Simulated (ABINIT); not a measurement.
# Quasiparticle gap of CsPbI2Br (P4/mmm) in ABINIT, part 2 of 3

How does a plane-wave GW calculation on CsPbI2Br (P4/mmm) run from the first input to the gap?

ABINIT 10.8.3; PBE and many-body steps on it, plane waves. Known limits of the many-body steps: not at the basis limit; no spin-orbit coupling; coarse k mesh.

So far. Step 2 (Ground state): The gap is direct, at (0.500, 0.500, 0.500).

**3. Bands along the symmetry lines**

Level of this step: DFT, PBE, plane waves, norm-conserving pseudopotentials (ABINIT).

Levels along a band path, at the cheap level, show where the edges lie and whether the meshes to come will hold them.

File run.abi:

```
acell 3*1.0 Angstrom
rprim 
  6.375296000000 0.000000000000 0.000000000000
  0.000000000000 6.375296000000 0.000000000000
  0.000000000000 0.000000000000 5.962220000000
ntypat 4
znucl 55 82 53 35
natom 5
typat 1 2 3 3 4
xred 
  0.500000000000 0.500000000000 0.500000000000
  0.000000000000 0.000000000000 0.000000000000
  0.000000000000 0.500000000000 0.000000000000
  0.500000000000 0.000000000000 0.000000000000
  0.000000000000 0.000000000000 0.500000000000
pp_dirpath "pseudos"
pseudos "Cs.upf, Pb.upf, I.upf, Br.upf"
ecut 34
iscf -2
irdden 1
kptopt 0
nkpt 30
kpt 
  0.00000000 0.00000000 0.00000000
  0.00000000 0.16666667 0.00000000
  0.00000000 0.33333333 0.00000000
  0.00000000 0.50000000 0.00000000
  0.16666667 0.50000000 0.00000000
  0.33333333 0.50000000 0.00000000
  0.50000000 0.50000000 0.00000000
  0.33333333 0.33333333 0.00000000
  0.16666667 0.16666667 0.00000000
  0.00000000 0.00000000 0.00000000
  0.00000000 0.00000000 0.16666667
  0.00000000 0.00000000 0.33333333
  0.00000000 0.00000000 0.50000000
  0.00000000 0.16666667 0.50000000
  0.00000000 0.33333333 0.50000000
  0.00000000 0.50000000 0.50000000
  0.16666667 0.50000000 0.50000000
  0.33333333 0.50000000 0.50000000
  0.50000000 0.50000000 0.50000000
  0.33333333 0.33333333 0.50000000
  0.16666667 0.16666667 0.50000000
  0.00000000 0.00000000 0.50000000
  0.00000000 0.50000000 0.00000000
  0.00000000 0.50000000 0.16666667
  0.00000000 0.50000000 0.33333333
  0.00000000 0.50000000 0.50000000
  0.50000000 0.50000000 0.00000000
  0.50000000 0.50000000 0.16666667
  0.50000000 0.50000000 0.33333333
  0.50000000 0.50000000 0.50000000
istwfk *1
nband 56
nbdbuf 2
tolwfr 1e-08
nstep 40
prtwf 0
prtvol 0
indata_prefix "in"
outdata_prefix "out"
tmpdata_prefix "tmp"
```

On the command line:

```bash
OMP_NUM_THREADS=1 mpirun -n 4 abinit run.abi > log
```

Numbers of over 12 decimals in the logs are rounded to 6 here.

The program printed:

```text
.Version 10.8.3 of ABINIT. v10.8.2 released Aug 2026.

 Symmetries : space group P4/m m m (#123); Bravais tP (primitive tetrag.)
[... echo of the input left out ...]
== DATASET  1 ==================================================================
-   mpi_nproc: 4, omp_nthreads: 1 (-1 if OMP is not activated)

--- !DatasetInfo
iteration_state: {dtset: 1, }
dimensions: {natom: 5, nkpt: 30, mband: 56, nsppol: 1, nspinor: 1, nspden: 1, mpw: 15552, }
cutoff_energies: {ecut:  34.0, pawecutdg:  -1.0, }
electrons: {nelect:   9.80000000E+01, charge:   0.00000000E+00, occopt:   1.00000000E+00, tsmear:   1.00000000E-02, }

 Real(R)+Recip(G) space primitive vectors, cartesian coordinates (Bohr,Bohr^-1):
 R(1)= 12.0475634  0.0000000  0.0000000  G(1)=  0.0830043  0.0000000  0.0000000
 R(2)=  0.0000000 12.0475634  0.0000000  G(2)=  0.0000000  0.0830043  0.0000000
 R(3)=  0.0000000  0.0000000 11.2669629  G(3)=  0.0000000  0.0000000  0.0887551
 Unit cell volume ucvol=  1.6353296E+03 bohr^3
 Angles (23,13,12)=  9.00000000E+01  9.00000000E+01  9.00000000E+01 degrees

 getcut: wavevector=  0.0000  0.0000  0.0000  ngfft=  64  64  60
         ecut(hartree)=     34.000   => boxcut(ratio)=   2.02384

--- Pseudopotential description ------------------------------------------------
- Cs Generated using ONCVPSP code by D. R. Hamann
- 55.00000   9.00000  171031                  znucl, zion, pspdat
12 -101130 3 -1 2414                          pspcod,pspxc,lmax,lloc,mmax
     nproj     2     2     2     2
  pspatm : epsatm=   22.81663564
         --- l  ekb(1:nproj) -->
             0    6.176104    0.756334
             1    6.263084    0.786397
             2    3.737592    0.906929
[...]
pspatm: atomic psp has been read  and splines computed

- Pb Generated using ONCVPSP code by D. R. Hamann
- 82.00000  22.00000  220131                  znucl, zion, pspdat
12 -101130 3 -1 1692                          pspcod,pspxc,lmax,lloc,mmax
     nproj     2     2     2     1
  pspatm : epsatm=   27.21822286
         --- l  ekb(1:nproj) -->
[...]
3    9.337611
 pspatm: atomic psp has been read  and splines computed

- I Generated using ONCVPSP code by D. R. Hamann
- 53.00000  25.00000  220131                  znucl, zion, pspdat
12 -101130 3 -1 1188                          pspcod,pspxc,lmax,lloc,mmax
     nproj     2     2     2     2
  pspatm : epsatm=   25.72445091
         --- l  ekb(1:nproj) -->
[...]
pspatm: atomic psp has been read  and splines computed

- Br Generated using ONCVPSP code by D. R. Hamann
- 35.00000  17.00000  171031                  znucl, zion, pspdat
12 -101130 2 -1 1098                          pspcod,pspxc,lmax,lloc,mmax
     nproj     2     2     2     0
  pspatm : epsatm=   32.00824270
         --- l  ekb(1:nproj) -->
[...]
pspatm: atomic psp has been read  and splines computed

[...]
2.7886E-01  2.8405E-01
 Non-SCF case, kpt   30 (  0.50000  0.50000  0.50000), residuals and eigenvalues=
[...]
9.3537E-03  2.4757E-02  3.6109E-02  5.1168E-02  5.1168E-02  5.6195E-02
  8.7920E-02  1.4249E-01  1.4249E-01  1.4902E-01  2.4229E-01  2.7423E-01
  2.7423E-01  2.7836E-01

--- !ResultsGS
iteration_state: {dtset: 1, }
comment   : Summary of ground state results
lattice_vectors:
- [ 12.0475634,   0.0000000,   0.0000000, ]
- [  0.0000000,  12.0475634,   0.0000000, ]
- [  0.0000000,   0.0000000,  11.2669629, ]
lattice_lengths: [  12.04756,   12.04756,   11.26696, ]
lattice_angles: [ 90.000,  90.000,  90.000, ] # degrees, (23, 13, 12)
lattice_volume:   1.6353296E+03
convergence: {deltae:  0.000E+00, res2:  0.000E+00, residm:  9.991E-09, diffor:  0.000E+00, }
etotal    :  -9.93789175E+02
entropy   :   0.00000000E+00
fermie    :   8.79200777E-02
cartesian_stress_tensor: null
pressure_GPa: null
xred      :
- [  5.0000E-01,   5.0000E-01,   5.0000E-01, Cs]
- [  0.0000E+00,   0.0000E+00,   0.0000E+00, Pb]
- [  0.0000E+00,   5.0000E-01,   0.0000E+00,  I]
- [  5.0000E-01,   0.0000E+00,   0.0000E+00,  I]
- [  0.0000E+00,   0.0000E+00,   5.0000E-01, Br]
cartesian_forces: null
force_length_stats: {min: null, max: null, mean: null, }

 Integrated electronic density in atomic spheres:
 ------------------------------------------------
 Atom  Sphere_radius  Integrated_density
[...]
================================================================================

 ----iterations are completed or convergence reached----

 Mean square residual over all n,k,spin=   64.453E-10; max=  99.911E-10
 reduced coordinates (array xred) for    5 atoms
[...]
0.500000000000      0.000000000000      0.000000000000
       0.000000000000      0.000000000000      0.500000000000

 cartesian coordinates (angstrom) at end:
    1      3.187648     3.187648     2.981110
    2      0.000000     0.000000     0.000000
    3      0.000000     3.187648     0.000000
    4      3.187648     0.000000     0.000000
    5      0.000000     0.000000     2.981110
 length scales=  1.889726125908  1.889726125908  1.889726125908 bohr
              =  1.000000000000  1.000000000000  1.000000000000 angstroms
 prteigrs : about to open file out_EIG
 Eigenvalues (hartree) for nkpt=  30  k points:
 kpt#   1, nband= 56, wtk=  1.00000, kpt=  0.0000  0.0000  0.0000 (reduced coord)
[...]
kpt#   2, nband= 56, wtk=  1.00000, kpt=  0.0000  0.1667  0.0000 (reduced coord)
[...]
kpt#   3, nband= 56, wtk=  1.00000, kpt=  0.0000  0.3333  0.0000 (reduced coord)
[...]
kpt#  29, nband= 56, wtk=  1.00000, kpt=  0.5000  0.5000  0.3333 (reduced coord)
[...]
kpt#  30, nband= 56, wtk=  1.00000, kpt=  0.5000  0.5000  0.5000 (reduced coord)
[...]
0.00519    0.00519    0.00935    0.02476    0.03611    0.05117    0.05117    0.05619
   0.08792    0.14249    0.14249    0.14902    0.24229    0.27423    0.27423    0.27836

== END DATASET(S) ==============================================================
================================================================================

 -outvars: echo values of variables after computation  --------
            nband          56
             nkpt          30
          spgroup         123
 [... the other variables as echoed above ...]

 Calculation completed.
```

Run time: 4.7 min. Hardware: 4 MPI ranks of Intel Xeon Platinum 8375C at 2.90GHz (Ice Lake), shared host; peak memory 0.81 GiB; 19 min of CPU time.

This step gave:

```yaml
gap: 1.485 eV
k_of_the_valence_top: 0.5, 0.5, 0.5
k_of_the_conduction_bottom: 0.5, 0.5, 0.5
least_direct_gap: 1.485 eV
```

The gap is 1.485 eV, as in the run before at this level.

The electronic bands at the labelled points (eV, zero at the top of the highest filled band):

```csv
point,band 46,band 47,band 48,band 49,band 50,band 51,band 52,band 53
Γ,-1.31,-1.30,-1.27,-1.27,3.16,4.06,4.46,4.66
X,-1.53,-1.47,-1.36,-0.94,2.27,4.43,5.00,5.01
M,-1.53,-1.42,-0.89,-0.50,1.93,1.93,4.80,5.31
Γ,-1.31,-1.30,-1.27,-1.27,3.16,4.06,4.46,4.66
Z,-1.50,-1.36,-1.36,-1.16,2.56,4.89,4.90,5.18
R,-1.66,-1.63,-1.03,-0.50,1.90,2.15,4.82,5.15
A,-1.00,-1.00,-0.86,0.00,1.48,1.48,1.66,4.20
Z,-1.50,-1.36,-1.36,-1.16,2.56,4.89,4.90,5.18
jump to X,-1.53,-1.47,-1.36,-0.94,2.27,4.43,5.00,5.01
R,-1.66,-1.63,-1.03,-0.50,1.90,2.15,4.82,5.15
jump to M,-1.53,-1.42,-0.89,-0.50,1.93,1.93,4.80,5.31
A,-1.00,-1.00,-0.86,0.00,1.48,1.48,1.66,4.20
```

**4. Empty states on the mesh, 2×2×2 mesh, 162 bands**

The sums over transitions need many empty states on a uniform mesh; this step solves for them.

File run.abi:

```
acell 3*1.0 Angstrom
rprim 
  6.375296000000 0.000000000000 0.000000000000
  0.000000000000 6.375296000000 0.000000000000
  0.000000000000 0.000000000000 5.962220000000
ntypat 4
znucl 55 82 53 35
natom 5
typat 1 2 3 3 4
xred 
  0.500000000000 0.500000000000 0.500000000000
  0.000000000000 0.000000000000 0.000000000000
  0.000000000000 0.500000000000 0.000000000000
  0.500000000000 0.000000000000 0.000000000000
  0.000000000000 0.000000000000 0.500000000000
pp_dirpath "pseudos"
pseudos "Cs.upf, Pb.upf, I.upf, Br.upf"
ecut 34
ngkpt 2 2 2
nshiftk 1
shiftk 0 0 0
kptopt 1
chksymbreak 0
iscf -2
irdden 1
istwfk *1
nband 162
nbdbuf 14
tolwfr 1e-09
nstep 60
prtvol 0
indata_prefix "in"
outdata_prefix "out"
tmpdata_prefix "tmp"
```

The program printed:

```text
.Version 10.8.3 of ABINIT. v10.8.2 released Aug 2026.

 Symmetries : space group P4/m m m (#123); Bravais tP (primitive tetrag.)
[... echo of the input left out ...]
== DATASET  1 ==================================================================
-   mpi_nproc: 4, omp_nthreads: 1 (-1 if OMP is not activated)

--- !DatasetInfo
iteration_state: {dtset: 1, }
dimensions: {natom: 5, nkpt: 6, mband: 162, nsppol: 1, nspinor: 1, nspden: 1, mpw: 15544, }
cutoff_energies: {ecut:  34.0, pawecutdg:  -1.0, }
electrons: {nelect:   9.80000000E+01, charge:   0.00000000E+00, occopt:   1.00000000E+00, tsmear:   1.00000000E-02, }

 Real(R)+Recip(G) space primitive vectors, cartesian coordinates (Bohr,Bohr^-1):
 R(1)= 12.0475634  0.0000000  0.0000000  G(1)=  0.0830043  0.0000000  0.0000000
 R(2)=  0.0000000 12.0475634  0.0000000  G(2)=  0.0000000  0.0830043  0.0000000
 R(3)=  0.0000000  0.0000000 11.2669629  G(3)=  0.0000000  0.0000000  0.0887551
 Unit cell volume ucvol=  1.6353296E+03 bohr^3
 Angles (23,13,12)=  9.00000000E+01  9.00000000E+01  9.00000000E+01 degrees

 getcut: wavevector=  0.0000  0.0000  0.0000  ngfft=  64  64  60
         ecut(hartree)=     34.000   => boxcut(ratio)=   2.02384

--- Pseudopotential description ------------------------------------------------
- Cs Generated using ONCVPSP code by D. R. Hamann
- 55.00000   9.00000  171031                  znucl, zion, pspdat
12 -101130 3 -1 2414                          pspcod,pspxc,lmax,lloc,mmax
     nproj     2     2     2     2
  pspatm : epsatm=   22.81663564
         --- l  ekb(1:nproj) -->
             0    6.176104    0.756334
             1    6.263084    0.786397
             2    3.737592    0.906929
[...]
pspatm: atomic psp has been read  and splines computed

- Pb Generated using ONCVPSP code by D. R. Hamann
- 82.00000  22.00000  220131                  znucl, zion, pspdat
12 -101130 3 -1 1692                          pspcod,pspxc,lmax,lloc,mmax
     nproj     2     2     2     1
  pspatm : epsatm=   27.21822286
         --- l  ekb(1:nproj) -->
[...]
3    9.337611
 pspatm: atomic psp has been read  and splines computed

- I Generated using ONCVPSP code by D. R. Hamann
- 53.00000  25.00000  220131                  znucl, zion, pspdat
12 -101130 3 -1 1188                          pspcod,pspxc,lmax,lloc,mmax
     nproj     2     2     2     2
  pspatm : epsatm=   25.72445091
         --- l  ekb(1:nproj) -->
[...]
pspatm: atomic psp has been read  and splines computed

- Br Generated using ONCVPSP code by D. R. Hamann
- 35.00000  17.00000  171031                  znucl, zion, pspdat
12 -101130 2 -1 1098                          pspcod,pspxc,lmax,lloc,mmax
     nproj     2     2     2     0
  pspatm : epsatm=   32.00824270
         --- l  ekb(1:nproj) -->
[...]
pspatm: atomic psp has been read  and splines computed

[...]
6.14E-10  5.00E-10  8.31E-10  2.65E-10  3.47E-10  5.17E-10  5.62E-10  3.09E-10
  3.62E-10  3.55E-10  4.01E-10  4.08E-10  1.77E-10  2.79E-10  2.96E-10  9.12E-10
  1.34E-10  3.56E-10  5.04E-10  1.59E-10  6.59E-10  7.39E-10  5.66E-10  3.04E-10
[...]
2.80E-05  1.77E-04
 -6.3550E+00 -6.3550E+00 -5.0411E+00 -4.3988E+00 -4.3988E+00 -4.3956E+00
 -4.3956E+00 -4.3954E+00 -4.3954E+00 -2.8984E+00 -2.8984E+00 -2.8981E+00
 -2.1167E+00 -2.1150E+00 -2.1150E+00 -2.1105E+00 -2.1105E+00 -1.5268E+00
[...]
1.1329E+00  1.1375E+00  1.1387E+00  1.1670E+00  1.1670E+00  1.1724E+00
  1.1855E+00  1.1855E+00  1.2015E+00  1.2069E+00  1.2104E+00  1.2143E+00
 prteigrs : prtvol=0 or 1, do not print more k-points.

--- !ResultsGS
iteration_state: {dtset: 1, }
comment   : Summary of ground state results
lattice_vectors:
- [ 12.0475634,   0.0000000,   0.0000000, ]
- [  0.0000000,  12.0475634,   0.0000000, ]
- [  0.0000000,   0.0000000,  11.2669629, ]
lattice_lengths: [  12.04756,   12.04756,   11.26696, ]
lattice_angles: [ 90.000,  90.000,  90.000, ] # degrees, (23, 13, 12)
lattice_volume:   1.6353296E+03
convergence: {deltae:  0.000E+00, res2:  0.000E+00, residm:  9.980E-10, diffor:  0.000E+00, }
etotal    :  -9.93789175E+02
entropy   :   0.00000000E+00
fermie    :   8.79200777E-02
cartesian_stress_tensor: null
pressure_GPa: null
xred      :
- [  5.0000E-01,   5.0000E-01,   5.0000E-01, Cs]
- [  0.0000E+00,   0.0000E+00,   0.0000E+00, Pb]
- [  0.0000E+00,   5.0000E-01,   0.0000E+00,  I]
- [  5.0000E-01,   0.0000E+00,   0.0000E+00,  I]
- [  0.0000E+00,   0.0000E+00,   5.0000E-01, Br]
cartesian_forces: null
force_length_stats: {min: null, max: null, mean: null, }

 Integrated electronic density in atomic spheres:
 ------------------------------------------------
 Atom  Sphere_radius  Integrated_density
[...]
================================================================================

 ----iterations are completed or convergence reached----

 Mean square residual over all n,k,spin=   58.787E-11; max=  99.795E-11
 reduced coordinates (array xred) for    5 atoms
[...]
0.500000000000      0.000000000000      0.000000000000
       0.000000000000      0.000000000000      0.500000000000

 cartesian coordinates (angstrom) at end:
    1      3.187648     3.187648     2.981110
    2      0.000000     0.000000     0.000000
    3      0.000000     3.187648     0.000000
    4      3.187648     0.000000     0.000000
    5      0.000000     0.000000     2.981110
 length scales=  1.889726125908  1.889726125908  1.889726125908 bohr
              =  1.000000000000  1.000000000000  1.000000000000 angstroms
 prteigrs : about to open file out_EIG
 Eigenvalues (hartree) for nkpt=   6  k points:
 kpt#   1, nband=162, wtk=  0.12500, kpt=  0.0000  0.0000  0.0000 (reduced coord)
[...]
1.08022    1.08701    1.09630    1.09774    1.09774    1.10511    1.13288    1.13755
   1.13874    1.16697    1.16698    1.17244    1.18548    1.18550    1.20147    1.20693
   1.21043    1.21430
 prteigrs : prtvol=0 or 1, do not print more k-points.

== END DATASET(S) ==============================================================
================================================================================

 -outvars: echo values of variables after computation  --------
            nband         162
             nkpt           6
          spgroup         123
 [... the other variables as echoed above ...]

 Calculation completed.
```

Elapsed: 5.7 min, on 4 MPI ranks; peak memory 0.64 GiB.

Numbers from this step:

```
gap                                                           : 1.485 eV
k of the valence top                                          : 0.5, 0.5, 0.5
k of the conduction bottom                                    : 0.5, 0.5, 0.5
least direct gap                                              : 1.485 eV
k points computed                                             : 6
lowest point of the top converged band, above the valence top : 26.73 eV
```

On this mesh the gap is 1.485 eV.

**5. Screening, 2×2×2 mesh, 148 bands, screening to 87.1 eV**

The RPA dielectric matrix is built and inverted for each q.

This step: RPA screening on PBE, plane waves, norm-conserving pseudopotentials.

Edit run.abi of step 4 so:

```diff
@@ -23,10 +23,11 @@
 chksymbreak 0
-iscf -2
-irdden 1
 istwfk *1
-nband 162
-nbdbuf 14
-tolwfr 1e-09
-nstep 60
-prtvol 0
+occopt 1
+irdwfk 1
+optdriver 3
+nband 148
+ecuteps 3.2
+inclvkb 2
+awtr 1
+symchi 1
 indata_prefix "in"
```

The program printed:

```text
.Version 10.8.3 of ABINIT. v10.8.2 released Aug 2026.

 Symmetries : space group P4/m m m (#123); Bravais tP (primitive tetrag.)
[... echo of the input left out ...]
== DATASET  1 ==================================================================
-   mpi_nproc: 4, omp_nthreads: 1 (-1 if OMP is not activated)

--- !DatasetInfo
iteration_state: {dtset: 1, }
dimensions: {natom: 5, nkpt: 6, mband: 148, nsppol: 1, nspinor: 1, nspden: 1, mpw: 15544, }
cutoff_energies: {ecut:  34.0, pawecutdg:  -1.0, }
electrons: {nelect:   9.80000000E+01, charge:   0.00000000E+00, occopt:   1.00000000E+00, tsmear:   1.00000000E-02, }

 SCREENING: Calculation of the susceptibility and dielectric matrices

 Based on a program developped by R.W. Godby, V. Olevano, G. Onida, and L. Reining.
 Incorporated in ABINIT by V. Olevano, G.-M. Rignanese, and M. Torrent.
.Using double precision arithmetic ; gwpc =  8

[... cell and pseudopotentials left out ...]
--------------------------------------------------------------------------------

 ==== K-mesh for the wavefunctions ====
 Number of points in the irreducible wedge :     6
[... list of points left out ...]
 Together with 16 symmetry operations and time-reversal symmetry
 yields     8 points in the full Brillouin Zone.

 ==== Q-mesh for the screening function ====
 Number of points in the irreducible wedge :     6
[... list of points left out ...]
 Together with 16 symmetry operations and time-reversal symmetry
 yields     8 points in the full Brillouin Zone.

 setmesh: FFT mesh size selected  =    45x   45x   40
          total number of points  =        81000

 vcoul_init : cutoff-mode = AUXILIARY_FUNCTION
 q-points for optical limit:   1
     1)      0.000010    0.000020    0.000030

- screening: taking advantage of time-reversal symmetry
- Maximum band index for partially occupied states nbvw = 49
- Remaining bands to be divided among processors   nbcw = 99
- Number of bands treated by each node ~24

 Number of electrons calculated from density =   98.0000; Expected =   98.0000
 average of density, n =  0.059927
 r_s =    1.5852
 omega_plasma =   23.6138 [eV]

 calculating chi0 at frequencies [eV] :
  1    0.000000E+00    0.000000E+00
  2    0.000000E+00    2.361381E+01

--------------------------------------------------------------------------------
  q-point number  1        q = ( 0.000000, 0.000000, 0.000000) [r.l.u.]
--------------------------------------------------------------------------------
[... chi0 elements left out ...]
 For q-point:  0.000010 0.000020 0.000030
  dielectric constant =   9.8003
  dielectric constant without local fields =  11.1638

  Average fulfillment of the sum rule on Im[epsilon] for q-point    1 :     37.64  [%]
[... wings left out ...]
  q-point number  2        q = ( 0.500000, 0.000000, 0.000000) [r.l.u.]
--------------------------------------------------------------------------------
[... chi0 elements left out ...]
  Average fulfillment of the sum rule on Im[epsilon] for q-point    2 :     43.09  [%]

 [... 4 further q-points ...]
```

Wall time 3.4 min (4 MPI ranks); peak memory 3.6 GiB.

This step gave:

```yaml
eps_infinity_with_local_fields_on_this_mesh_along_the_program_s_q_direction: 9.800
the_same_without_local_fields: 11.16
plasma_frequency: 23.61 eV
plane_waves_in_the_screening_matrix: 461
```

Local fields lower ε∞ by 12 %. On a Γ-centred mesh this coarse the value itself is usually too large, while a short band sum pulls it down.

(Continued in part 3 of 3.)

[Paths, hosts, dates, memory and timing lines, banners, echoed tables and standing remarks are left out of the program output.]

[Logs are printed without paths, hosts, clocks, repeated set-up lines and the standing remarks that a program may print on its own settings, such as how far it seeks lower states.]

[Runs of the session that timed out or met a known fault of the program may be left out.]

[Hosts, paths, dates, database ids (printed as entryN), source tags and the programs' standing remarks are cut or masked in the printed files.]

[G0W0 gaps are taken among the corrected bands and points alone; a level outside them can change the order at an edge.]

[Where the unnamed code stands beside ABINIT at settings called matched, ABINIT's density can come from a denser mesh and the files from another edition; pairs whose starting gaps differed by over 0.03 eV were left out, so agreement reads better than it is.]
